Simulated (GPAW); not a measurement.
# VRu: what the settings do to the optical spectrum, part 2 of 2

How far do the settings move the optical read-outs of VRu?

GPAW 26.7.0; DFT, PBE, plane-wave PAW (GPAW data sets), scalar-relativistic, RPA, optical limit.

So far. Step 2 (Ground state): There are states at the Fermi level within the smearing, so the occupations stay smeared and the carriers get a Drude term. Step 5 (Fewer bands): The Im ε (base run) has a distinct peak at 1.84 eV. 

### 7. Carrier damping, 0.4 eV

The Drude term's damping is changed.

File df.py:

```python
from gpaw.response.df import DielectricFunction

df = DielectricFunction('full.gpw', frequencies={'type': 'nonlinear', 'domega0': 0.03, 'omega2': 8},
                        ecut=50,
                        eta=0.1,
                        nbands=31,
                        rate=0.4,
                        txt='df.txt')
for direction in ['x']:
    df.get_dielectric_function(xc='RPA', direction=direction, filename=f'df_{direction}.csv')
```

Started as:

```
> OMP_NUM_THREADS=1 python df.py
```

Numbers of over 12 decimals in the logs are rounded to 6 here.

Log:

```text
Using integrator: PointIntegrator
NonLinearFrequencyDescriptor(from 0.000 to 105.287 eV, 545 points)
Nonperiodic BCs:  [False False False]
Using integrator: PointIntegrator
NonLinearFrequencyDescriptor(from 0.000 to 105.287 eV, 545 points)
Nonperiodic BCs:  [False False False]
Using integrator: PointIntegrator

Calculating chi0 body with:
    Ground state adapter containing:
    Number of spins: 2
    Number of kpoints: 2744
    Number of irreducible kpoints: 288
    Number of completely occupied states: 12
    Number of partially occupied states: 18

[...]
Integral kind: spectral function wings

Calculating drude chi0 with:
    Number of frequency points:545
    Plasma frequency decay rate: 0.4 eV

    Ground state adapter containing:
    Number of spins: 2
    Number of kpoints: 2744
    Number of irreducible kpoints: 288
    Number of completely occupied states: 12
    Number of partially occupied states: 18

Symmetries of q_c:
    Direct symmetries (Uq -> q): 16
    Indirect symmetries (TUq -> q): 0
In total 16 allowed symmetries.

288 groups of equivalent kpoints. 89.504373% reduction.

Integral kind: intraband
Plasma frequency:
[[5.24+0.j 0.  +0.j 0.  +0.j]
 [0.  +0.j 5.24+0.j 0.  +0.j]
 [0.  +0.j 0.  +0.j 4.99-0.j]]
```

Run time: 46 s. Hardware: 1 thread of Arm Neoverse V1, shared host; peak memory 0.28 GiB.

The runs together. Table of Im ε by photon energy; read off at these points:

```tsv
photon energy (eV)	base run	carrier damping, 0.4 eV
0.50	80.0	-
1.00	33.8	-
1.50	34.3	38.3
1.84	39.2	41.6
2.00	36.1	37.9
2.50	29.2	30.2
3.00	26.8	27.4
3.50	20.8	21.2
4.00	14.2	14.5
4.50	13.0	13.2
5.00	7.65	7.78
5.50	6.95	7.05
6.00	4.88	4.96
6.50	3.90	3.96
7.00	3.16	3.21
7.50	2.29	2.33
8.00	1.44	1.47
8.50	1.59	1.62
9.00	1.08	1.10
9.50	0.975	0.994
10.00	1.28	1.30
10.50	1.47	1.48
11.00	1.40	1.41
11.50	1.74	1.75
12.00	1.83	1.84
12.50	1.82	1.83
13.00	2.02	2.03
13.50	1.77	1.78
14.00	1.91	1.92
14.50	1.76	1.77
```

The Im ε (base run) has a distinct peak at 1.84 eV. 

### 8. Coarser mesh, 10×10×8

A change of the response mesh tests the sum over the zone.

This step: DFT, PBE, plane-wave PAW (GPAW data sets), scalar-relativistic, bands at fixed density (GPAW 26.7.0).

File nscf.py:

```python
from ase.dft.bandgap import bandgap
from gpaw import GPAW, FermiDirac

calc = GPAW('gs.gpw').fixed_density(kpts={'size': (10, 10, 8), 'gamma': True}, nbands=37, convergence={'bands': 31},
                                    occupations=FermiDirac(0.05), txt='nscf.txt')
print('gap (eV)', bandgap(calc, output=None)[0])
print('direct gap (eV)', bandgap(calc, direct=True, output=None)[0])
print('top band over the Fermi level (eV)', min(calc.get_eigenvalues(kpt=k)[30] for k in range(len(calc.get_ibz_k_points()))) - calc.get_fermi_level())
calc.write('full.gpw', mode='all')
```

Started as:

```
> OMP_NUM_THREADS=1 python nscf.py
```

Log:

```text
Diagonalizing LCAO Hamiltonian
Converting LCAO to pw mode
convergence criteria:
- Maximum integral of absolute [eigenst]ate change: 4e-08 eV^2 / valence electron
maximum number of iterations: 150

SCF iterations
|iter     |      energy | eigst |  dens |  magmom |
|iter:   1||             | +2.61 |       |  +0.3792|
|iter:   2||             | +0.74 |       |  +0.3792|
|iter:   3||             | -0.63 |       |  +0.3792|
[...]
|iter:   8||             | -6.20 |       |  +0.3792|
|iter:   9||             | -6.93 |       |  +0.3792|
|iter:  10||             | -7.75c|       |  +0.3792|
SCF steps: 10
  __  _  _
 | _ |_)|_||  |
 |__||  | ||/\| - 26.7.0

Versions:
  Python: 3.12.14
  ASE:    3.29.0
  Numpy:  2.5.5
  Scipy:  1.18.1
  Libxc:  7.0.0

Input parameters:
  mode=PW(ecut=450.000000),
  convergence={'bands': 31},
  gpts=array([15, 15, 16]),
  kpts=MonkhorstPack(size=(10, 10, 8), gamma=True),
  maxiter=150,
  nbands=37,
  occupations=Occupations(name='fermi-dirac', width=0.05, fixmagmom=False),
  parallel={},
  xc=XC(name='PBE')

--- standard output ---
gap (eV) 0.0
direct gap (eV) 0.0
top band over the Fermi level (eV) 26.122756
```

It took 69 s on 1 thread; peak memory 0.24 GiB.

### 9. Dielectric function on the coarser mesh, 10×10×8

This step: DFT, PBE, plane-wave PAW (GPAW data sets), scalar-relativistic, RPA, optical limit (GPAW 26.7.0).

df.py, as its differences from that of step 7:

```diff
@@ -6,3 +6,3 @@
                         nbands=31,
-                        rate=0.4,
+                        rate=0.1,
                         txt='df.txt')
```

Started as:

```
> OMP_NUM_THREADS=1 python df.py
```

Log:

```text
Using integrator: PointIntegrator
NonLinearFrequencyDescriptor(from 0.000 to 105.287 eV, 545 points)
Nonperiodic BCs:  [False False False]
Using integrator: PointIntegrator
NonLinearFrequencyDescriptor(from 0.000 to 105.287 eV, 545 points)
Nonperiodic BCs:  [False False False]
Using integrator: PointIntegrator

Calculating chi0 body with:
    Ground state adapter containing:
    Number of spins: 2
    Number of kpoints: 800
    Number of irreducible kpoints: 105
    Number of completely occupied states: 12
    Number of partially occupied states: 18

[...]
Integral kind: spectral function wings

Calculating drude chi0 with:
    Number of frequency points:545
    Plasma frequency decay rate: 0.1 eV

    Ground state adapter containing:
    Number of spins: 2
    Number of kpoints: 800
    Number of irreducible kpoints: 105
    Number of completely occupied states: 12
    Number of partially occupied states: 18

Symmetries of q_c:
    Direct symmetries (Uq -> q): 16
    Indirect symmetries (TUq -> q): 0
In total 16 allowed symmetries.

105 groups of equivalent kpoints. 86.875% reduction.

Integral kind: intraband
Plasma frequency:
[[5.62-0.j 0.  +0.j 0.  +0.j]
 [0.  +0.j 5.62-0.j 0.  +0.j]
 [0.  +0.j 0.  +0.j 4.39+0.j]]
```

Elapsed: 18 s, on 1 thread; peak memory 0.25 GiB.

The sum runs over mesh points 0.25 Å⁻¹ apart with no interpolation, so peaks are partly noise of the mesh, and the Drude plasma energy, a sum over the Fermi surface, isn't converged.

The Im ε has structure finer than the step of the table below, so its rows give means over 0.5 eV, whole bins alone (the curve runs from 0.305 to 15.0 eV). Peaks (eV: height): base run 1.84: 39.2; dielectric function on the coarser mesh, 10×10×8 1.35: 38.8, 1.80: 41.9.

The runs together. Im ε against photon energy; means over each step:

```tsv
photon energy (eV)	base run	dielectric function on the coarser mesh, 10×10×8
1.0	35.1	30.9
1.5	33.8	35.7
2.0	35.3	35.9
2.5	29.7	30.3
3.0	26.5	26.3
3.5	20.5	20.1
4.0	14.6	15.1
4.5	12.6	12.8
5.0	8.01	7.40
5.5	6.79	6.81
6.0	4.95	5.07
6.5	3.93	4.08
7.0	3.25	2.87
7.5	2.26	2.72
8.0	1.50	1.62
8.5	1.53	1.11
9.0	1.09	0.975
9.5	0.966	1.12
10.0	1.21	1.37
10.5	1.44	1.28
11.0	1.40	1.71
11.5	1.73	1.48
12.0	1.82	1.46
12.5	1.82	2.13
13.0	1.94	2.29
13.5	1.79	1.65
14.0	1.87	1.55
14.5	1.78	1.90
```

### 10. What came out

**Reading.** The carriers' damping of 0.1 eV is typed, not computed; it shapes the response at the lowest energies. The magnetic state comes from one start and need not be the lowest. In this version of GPAW the matrix elements of the optical limit are incomplete, which can lower ε − 1 by up to a tenth where first-row anions or d states rule, and shift it by more in d metals. GPAW's carrier term has the form −ωp²/(ω + i·rate)², which damps like twice the rate and fails at low energy, so the curves leave the lowest energies out. In the base run the sum runs over mesh points 0.15 Å⁻¹ apart with no interpolation, so peaks are partly noise of the mesh, and the Drude plasma energy, a sum over the Fermi surface, isn't converged.

[Machine, clock and banner lines and Python warnings are left out of the logs.]

[Logs are printed without paths, hosts, clocks, repeated set-up lines and the standing remarks that a program may print on its own settings, such as how far it seeks lower states.]

[Hosts, paths, dates, database ids (printed as entryN), source tags and the programs' standing remarks are cut or masked in the printed files.]
